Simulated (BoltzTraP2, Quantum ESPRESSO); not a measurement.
## Carriers in AlP

Aim: where do the bands of AlP have their extrema, how heavy are electrons and holes, and what Seebeck coefficient follows?

Program: Quantum ESPRESSO 7.5. Level of theory: DFT PBEsol, scalar-relativistic, plane waves, PseudoDojo norm-conserving pseudopotentials. Results are calculated unless marked as measured.

The database entry behind the starting cell differs from later determinations by our own check (0.1 to 0.3 % short, probably kX units), so it need not match the best structure at ambient conditions.

### 1. The starting structure

The structure is cubic, space group F-43m (No. 216). Conventional cell: a = 5.451 Å, b = 5.451 Å, c = 5.451 Å, α = 90.00°, β = 90.00°, γ = 90.00°. Nearest to Al lie 4 P at 2.36 Å. P has 4 Al at 2.36 Å nearest. Farther neighbours are not listed.

### 2. A first look on a coarse mesh

A cheap first run: it tells metal from semiconductor and sets the mesh and the occupations of what follows.

The input, probe.in:

```
&CONTROL
  calculation = 'scf'
  prefix      = 'x'
  outdir      = './tmp'
  pseudo_dir  = './pseudo'
  tprnfor     = .true.
  tstress     = .true.
  verbosity   = 'high'
/
&SYSTEM
  ibrav       = 0
  nat         = 2
  ntyp        = 2
  ecutwfc     = 44.0
  occupations = 'smearing'
  smearing    = 'gaussian'
  degauss     = 0.01
/
&ELECTRONS
  conv_thr         = 1.0d-07
  mixing_beta      = 0.7
  electron_maxstep = 100
/
ATOMIC_SPECIES
 Al     26.9815  Al.upf
 P      30.9738  P.upf
CELL_PARAMETERS angstrom
     0.000000000    2.725500000    2.725500000
     2.725500000    0.000000000    2.725500000
     2.725500000    2.725500000    0.000000000
ATOMIC_POSITIONS crystal
 Al     0.000000000   0.000000000   0.000000000
 P      0.750000000   0.750000000   0.750000000
K_POINTS automatic
 6 6 6 0 0 0
```

Command:

```bash
OMP_NUM_THREADS=1 mpirun -n 8 pw.x -nk 8 -in probe.in > probe.out
```

What it wrote:

```text
Program PWSCF v.7.5

     This program is part of the open-source Quantum ESPRESSO suite
     for quantum simulation of materials; please cite
         "P. Giannozzi et al., J. Phys.:Condens. Matter 21 395502 (2009);
         "P. Giannozzi et al., J. Phys.:Condens. Matter 29 465901 (2017);
         "P. Giannozzi et al., J. Chem. Phys. 152 154105 (2020);
     in publications or presentations arising from this work. More details at

     Message from routine setup:
     using ibrav=0 with symmetry is DISCOURAGED, use correct ibrav instead

     G-vector sticks info
     --------------------
     sticks:   dense  smooth     PW     G-vecs:    dense   smooth      PW
     Sum         649     649    199                10849    10849    1837

     Using Slab Decomposition

     bravais-lattice index     =            0
     lattice parameter (alat)  =       7.2838  a.u.
     unit-cell volume          =     273.2531 (a.u.)^3
     number of atoms/cell      =            2
     number of atomic types    =            2
     number of electrons       =         8.00
     number of Kohn-Sham states=            8
     kinetic-energy cutoff     =      44.0000  Ry
     charge density cutoff     =     176.0000  Ry
     scf convergence threshold =      1.0E-07
     mixing beta               =       0.7000
     number of iterations used =            8  plain     mixing
     Exchange-correlation= PBESOL
                           (   1   4  10   8   0   0   0)

     celldm(1)=   7.283834  celldm(2)=   0.000000  celldm(3)=   0.000000
     celldm(4)=   0.000000  celldm(5)=   0.000000  celldm(6)=   0.000000

     crystal axes: (cart. coord. in units of alat)
               a(1) = (   0.000000   0.707107   0.707107 )
               a(2) = (   0.707107   0.000000   0.707107 )
               a(3) = (   0.707107   0.707107   0.000000 )

     reciprocal axes: (cart. coord. in units 2 pi/alat)
               b(1) = ( -0.707107  0.707107  0.707107 )
               b(2) = (  0.707107 -0.707107  0.707107 )
               b(3) = (  0.707107  0.707107 -0.707107 )

     PseudoPot. # 1 for Al read from file:
     ./pseudo/Al.upf
     Pseudo is Norm-conserving + core correction, Zval =  3.0
     Using radial grid of 1876 points,  6 beta functions with:
                l(1) =   0
                l(2) =   0
                l(3) =   1
                l(4) =   1
                l(5) =   2
                l(6) =   2

     PseudoPot. # 2 for P  read from file:
     ./pseudo/P.upf
     Pseudo is Norm-conserving + core correction, Zval =  5.0
     Using radial grid of 1298 points,  6 beta functions with:
                l(1) =   0
                l(2) =   0
                l(3) =   1
                l(4) =   1
                l(5) =   2
                l(6) =   2

     atomic species   valence    mass     pseudopotential
     Al                3.00    26.98150     Al( 1.00)
     P                 5.00    30.97380     P ( 1.00)

     24 Sym. Ops. (no inversion) found

                                    s                        frac. trans.

      isym =  1     identity

 cryst.   s( 1) = (     1          0          0      )
                  (     0          1          0      )
                  (     0          0          1      )

 cart.    s( 1) = (  1.0000000 -0.0000000  0.0000000 )
                  ( -0.0000000  1.0000000  0.0000000 )
                  ( -0.0000000  0.0000000  1.0000000 )

      isym =  2     180 deg rotation - cart. axis [0,0,1]

 cryst.   s( 2) = (     0          1         -1      )
                  (     1          0         -1      )
                  (     0          0         -1      )

 cart.    s( 2) = ( -1.0000000  0.0000000  0.0000000 )
                  (  0.0000000 -1.0000000  0.0000000 )
                  (  0.0000000 -0.0000000  1.0000000 )

      isym =  3     180 deg rotation - cart. axis [0,1,0]

 cryst.   s( 3) = (     0         -1          1      )
                  (     0         -1          0      )
                  (     1         -1          0      )

 cart.    s( 3) = ( -1.0000000 -0.0000000 -0.0000000 )
                  (  0.0000000  1.0000000 -0.0000000 )
                  (  0.0000000  0.0000000 -1.0000000 )

      isym =  4     180 deg rotation - cart. axis [1,0,0]

 cryst.   s( 4) = (    -1          0          0      )
                  (    -1          0          1      )
                  (    -1          1          0      )

 cart.    s( 4) = (  1.0000000  0.0000000 -0.0000000 )
                  ( -0.0000000 -1.0000000 -0.0000000 )
                  ( -0.0000000 -0.0000000 -1.0000000 )

      isym =  5     120 deg rotation - cart. axis [-1,-1,-1]

 cryst.   s( 5) = (     0          0          1      )
[...]
cart.    s( 5) = (  0.0000000  1.0000000 -0.0000000 )
[...]
isym =  6     120 deg rotation - cart. axis [-1,1,1]

 cryst.   s( 6) = (     1         -1          0      )
[...]
cart.    s( 6) = ( -0.0000000 -1.0000000 -0.0000000 )
[...]
isym =  7     120 deg rotation - cart. axis [1,1,-1]

 cryst.   s( 7) = (    -1          1          0      )
[...]
cart.    s( 7) = ( -0.0000000  1.0000000  0.0000000 )
[...]
isym =  8     120 deg rotation - cart. axis [1,-1,1]

 cryst.   s( 8) = (     0          0         -1      )
[...]
cart.    s( 8) = (  0.0000000 -1.0000000  0.0000000 )
[...]
isym =  9     120 deg rotation - cart. axis [1,1,1]

 cryst.   s( 9) = (     0          1          0      )
[...]
cart.    s( 9) = ( -0.0000000  0.0000000  1.0000000 )
[...]
isym = 10     120 deg rotation - cart. axis [-1,1,-1]

 cryst.   s(10) = (    -1          0          1      )
[...]
cart.    s(10) = (  0.0000000 -0.0000000  1.0000000 )
[...]
isym = 11     120 deg rotation - cart. axis [1,-1,-1]

 cryst.   s(11) = (     1          0         -1      )
[...]
cart.    s(11) = (  0.0000000  0.0000000 -1.0000000 )
[...]
isym = 12     120 deg rotation - cart. axis [-1,-1,1]

 cryst.   s(12) = (     0         -1          0      )
[...]
cart.    s(12) = ( -0.0000000 -0.0000000 -1.0000000 )
[...]
isym = 13     inv. 180 deg rotation - cart. axis [1,1,0]

 cryst.   s(13) = (     1          0         -1      )
[...]
cart.    s(13) = (  0.0000000 -1.0000000  0.0000000 )
[...]
occupation numbers
     1.0000   1.0000   1.0000   1.0000   0.0000   0.0000   0.0000   0.0000

          k = 0.1179 0.1179-0.1179 (  1354 PWs)   bands (ev):

    -6.2244   3.1266   4.7832   4.7832   8.5792   9.9682   9.9682  10.6244

     occupation numbers
     1.0000   1.0000   1.0000   1.0000   0.0000   0.0000   0.0000   0.0000

          k = 0.2357 0.2357-0.2357 (  1356 PWs)   bands (ev):

    -5.4228   0.6327   4.4079   4.4079   8.0029  10.0030  10.0030  12.8399

     occupation numbers
     1.0000   1.0000   1.0000   1.0000   0.0000   0.0000   0.0000   0.0000

          k =-0.3536-0.3536 0.3536 (  1350 PWs)   bands (ev):

    -4.8220  -0.5780   4.2573   4.2573   7.7642   9.7656   9.7656  13.1195

     occupation numbers
     1.0000   1.0000   1.0000   1.0000   0.0000   0.0000   0.0000   0.0000

          k = 0.2357 0.0000-0.0000 (  1335 PWs)   bands (ev):

    -6.1209   3.3121   4.2679   4.2679   8.5356   9.6409  10.8455  10.8455

     occupation numbers
     1.0000   1.0000   1.0000   1.0000   0.0000   0.0000   0.0000   0.0000

          k = 0.3536 0.1179-0.1179 (  1338 PWs)   bands (ev):

    -5.4717   1.3829   3.6683   3.8346   8.3342   9.9106  10.7310  11.3918

     occupation numbers
     1.0000   1.0000   1.0000   1.0000   0.0000   0.0000   0.0000   0.0000

          k =-0.2357-0.4714 0.4714 (  1348 PWs)   bands (ev):

    -4.7017  -0.2132   2.9916   3.8113   8.2498  10.0358  10.8939  12.3605

     occupation numbers
     1.0000   1.0000   1.0000   1.0000   0.0000   0.0000   0.0000   0.0000

          k =-0.1179-0.3536 0.3536 (  1347 PWs)   bands (ev):

    -4.9188   0.1901   2.7599   4.1955   8.6884  10.0628  10.6053  12.6761

     occupation numbers
     1.0000   1.0000   1.0000   1.0000   0.0000   0.0000   0.0000   0.0000

          k = 0.0000-0.2357 0.2357 (  1354 PWs)   bands (ev):

[...]
occupation numbers
[...]
k = 0.4714 0.0000-0.0000 (  1347 PWs)   bands (ev):

[...]
occupation numbers
[...]
k =-0.1179-0.5893 0.5893 (  1343 PWs)   bands (ev):

[...]
occupation numbers
[...]
k =-0.0000-0.4714 0.4714 (  1336 PWs)   bands (ev):

[...]
occupation numbers
[...]
k =-0.7071 0.0000 0.0000 (  1362 PWs)   bands (ev):

    -4.1493  -0.3311   2.8916   2.8916   6.4515   7.3918  16.0333  16.0334

     occupation numbers
     1.0000   1.0000   1.0000   1.0000   0.0000   0.0000   0.0000   0.0000

          k =-0.2357-0.4714 0.7071 (  1348 PWs)   bands (ev):

    -4.7873   0.5639   2.2990   3.4047   8.7815   9.7848  10.4570  13.1941

     occupation numbers
     1.0000   1.0000   1.0000   1.0000   0.0000   0.0000   0.0000   0.0000

          k =-0.1179-0.3536 0.5893 (  1338 PWs)   bands (ev):

    -4.3155  -0.0125   1.8373   3.0024   8.9775   9.9195  11.8581  12.6017

     occupation numbers
     1.0000   1.0000   1.0000   1.0000   0.0000   0.0000   0.0000   0.0000

          k =-0.7071 0.2357 0.0000 (  1336 PWs)   bands (ev):

    -4.1103  -0.0549   2.0589   2.2986   8.2270   9.2647  12.6031  12.9750

     occupation numbers
     1.0000   1.0000   1.0000   1.0000   0.0000   0.0000   0.0000   0.0000

     the Fermi energy is     5.7388 ev

!    total energy              =     -18.56603025 Ry
     estimated scf accuracy    <          4.9E-10 Ry
     smearing contrib. (-TS)   =      -0.00000000 Ry
     internal energy E=F+TS    =     -18.56603025 Ry

     The total energy is F=E-TS. E is the sum of the following terms:
     one-electron contribution =       3.35180995 Ry
     hartree contribution      =       1.81202500 Ry
     xc contribution           =      -6.26115465 Ry
     ewald contribution        =     -17.46871055 Ry

     convergence has been achieved in   6 iterations

     Forces acting on atoms (cartesian axes, Ry/au):

     atom    1 type  1   force =     0.00000000    0.00000000    0.00000000
     atom    2 type  2   force =    -0.00000000   -0.00000000   -0.00000000
     The non-local contrib.  to forces
     atom    1 type  1   force =     0.00000000   -0.00000000    0.00000000
     atom    2 type  2   force =     0.00000000   -0.00000000   -0.00000000
     The ionic contribution  to forces
     atom    1 type  1   force =    -0.00000000   -0.00000000   -0.00000000
     atom    2 type  2   force =    -0.00000000   -0.00000000   -0.00000000
     The local contribution  to forces
     atom    1 type  1   force =    -0.00000000    0.00000000   -0.00000000
     atom    2 type  2   force =     0.00000000    0.00000000    0.00000000
     The core correction contribution to forces
     atom    1 type  1   force =    -0.00000000   -0.00000000    0.00000000
     atom    2 type  2   force =    -0.00000000   -0.00000000   -0.00000000
     The Hubbard contrib.    to forces
     atom    1 type  1   force =     0.00000000    0.00000000    0.00000000
     atom    2 type  2   force =     0.00000000    0.00000000    0.00000000
     The SCF correction term to forces
     atom    1 type  1   force =     0.00000000   -0.00000000   -0.00000000
     atom    2 type  2   force =    -0.00000000    0.00000000    0.00000000

     Total force =     0.000000     Total SCF correction =     0.000000

     Computing stress (Cartesian axis) and pressure

          total   stress  (Ry/bohr**3)                   (kbar)     P=        9.13
   0.00006209   0.00000000   0.00000000            9.13        0.00        0.00
   0.00000000   0.00006209   0.00000000            0.00        9.13        0.00
   0.00000000   0.00000000   0.00006209            0.00        0.00        9.13

     kinetic stress (kbar)   2434.15     -0.00     -0.00
                               -0.00   2434.15      0.00
                               -0.00      0.00   2434.15

     local   stress (kbar)   -866.78      0.00      0.00
                                0.00   -866.78      0.00
                                0.00      0.00   -866.78

     nonloc. stress (kbar)   2203.96     -0.00      0.00
                               -0.00   2203.96     -0.00
                                0.00     -0.00   2203.96

     hartree stress (kbar)    325.17      0.00     -0.00
                                0.00    325.17     -0.00
                               -0.00     -0.00    325.17

     exc-cor stress (kbar)   -213.00      0.00     -0.00
                                0.00   -213.00     -0.00
                               -0.00     -0.00   -213.00

     corecor stress (kbar)   -739.63      0.00      0.00
                                0.00   -739.63      0.00
                                0.00      0.00   -739.63

     ewald   stress (kbar)  -3134.74      0.00      0.00
                                0.00  -3134.74      0.00
                                0.00      0.00  -3134.74

     hubbard stress (kbar)      0.00      0.00      0.00
                                0.00      0.00      0.00
                                0.00      0.00      0.00

     DFT-D   stress (kbar)      0.00      0.00      0.00
[...]
XDM     stress (kbar)      0.00      0.00      0.00
[...]
dft-nl  stress (kbar)      0.00      0.00      0.00
                                0.00      0.00      0.00
                                0.00      0.00      0.00

     TS-vdW  stress (kbar)      0.00      0.00      0.00
                                0.00      0.00      0.00
                                0.00      0.00      0.00

     MDB     stress (kbar)      0.00      0.00      0.00
                                0.00      0.00      0.00
                                0.00      0.00      0.00

     3D-RISM stress (kbar)      0.00      0.00      0.00
                                0.00      0.00      0.00
                                0.00      0.00      0.00

     Writing all to output data dir ./tmp/x.save/ :
     XML data file, charge density, pseudopotentials, collected wavefunctions

   JOB DONE.
```

Wall time 1.1 s (8 MPI ranks of Arm Neoverse V2, shared host); peak memory 0.08 GiB.

Numbers from this step:

- free energy: -252.6037 eV
- energy per atom: -126.3019 eV
- volume per atom: 20.25 Å³
- pressure: 0.9130 GPa
- gap on the ground-state mesh: 1.422 eV

The cell starts near rest (0.9 GPa), and the mesh shows a gap of 1.42 eV.

(Continued in part 2 of 5.)

[Launcher and loader lines and one remark on files are left out of these logs.]

[Logs are printed without paths, hosts, clocks, repeated set-up lines and the standing remarks that a program may print on its own settings, such as how far it seeks lower states.]

[Hosts, paths, dates, database ids (printed as entryN), source tags and the programs' standing remarks are cut or masked in the printed files.]
